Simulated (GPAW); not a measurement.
A computed O K-edge spectrum of one site in a crystal of O and Zr, with its zero at a photon energy of about 530.8 eV (raw 539.7 eV, less 8.9 eV of added terms; uncertain by a few eV). Method: GPAW, PBE, full core hole (charged cell) in a small cell, dipole transitions, broadening that rises with energy.

Energy from the lowest empty level; intensity scaled to a mean of 1 over the first 20 eV:

```
E (eV)  intensity
  -2.0       0.00
  -1.4       0.00
  -0.8       0.00
  -0.2       0.19
   0.4       1.43
   1.0       1.67
   1.6       0.44
   2.2       0.59
   2.8       1.60
   3.4       2.52
   4.0       2.51
   4.6       1.42
   5.2       0.88
   5.8       0.67
   6.4       0.62
   7.0       0.59
   7.6       0.52
   8.2       0.43
   8.8       0.39
   9.4       0.62
  10.0       1.01
  10.6       1.24
  11.2       1.28
  11.8       1.27
  12.4       1.24
  13.0       1.17
  13.6       1.06
  14.2       0.96
  14.8       0.91
  15.4       0.91
  16.0       0.90
  16.6       0.83
  17.2       0.72
  17.8       0.64
  18.4       0.63
  19.0       0.68
  19.6       0.77
  20.2       0.87
  20.8       0.94
  21.4       0.96
  22.0       0.94
  22.6       0.88
  23.2       0.81
  23.8       0.74
  24.4       0.68
  25.0       0.64
  25.6       0.61
  26.2       0.59
  26.8       0.58
  27.4       0.58
  28.0       0.59
  28.6       0.60
  29.2       0.63
  29.8       0.67
  30.4       0.73
  31.0       0.78
  31.6       0.82
```

**Question.** Which coordination does this site have?

A K edge sees empty p states; the first features are O p mixed into the empty d states of the Zr neighbours, and the broad ones above probably into the cations' higher empty bands. It is atom 3 of ZrO2 (P4_2/nmc), with 2 Zr at 2.08 Å and 2 Zr at 2.37 Å (distorted tetrahedral, site symmetry 2mm). Its main maxima below 24 eV lie at 0.7 eV (1.91), 3.7 eV (2.73), 11.1 eV (1.28) and 21.4 eV (0.96). A near-edge spectrum doesn't fix the structure by itself; it is matched against candidates. The holes are only 5.1 Å apart, so the shape is probably not converged with cell size; no larger cell was run here. The mesh is coarse (0.28 Å⁻¹ between points), so small maxima may be mesh ripples. Lifetime broadening is put in by hand, and intensities beyond about 20 eV depend on it and on the partial waves. The structure is a published determination, not relaxed.

What the underlying runs cost (GPAW, PBE, ZrO2, cutoff 500 eV), all on 4 MPI ranks of Arm Neoverse N1, shared host:

| run | atoms | k-mesh | spectrum's k-mesh | empty bands | core hole | wall time |
| --- | --- | --- | --- | --- | --- | --- |
| SCF | 6 | 7×7×5 | – | – | – | 27 s |
| core-level spectrum | 12 | 4×4×4 | 5×5×5 | 103 | FCH | 4.6 min |

[Banner, clock and machine lines of the logs are left out without a mark of their own.]

[Logs are printed without paths, hosts, clocks, repeated set-up lines and the standing remarks that a program may print on its own settings, such as how far it seeks lower states.]

[Hosts, paths, dates, database ids (printed as entryN), source tags and the programs' standing remarks are cut or masked in the printed files.]

[Lists of maxima count a maximum above −3 eV only where it reaches 4 % of the highest in the window and stands out from its surroundings by 2 % of it (1.5 % where it reaches 55 %); shoulders and weaker maxima are passed over, and of the rest the first, up to two pre-edge ones and the few strongest are named.]
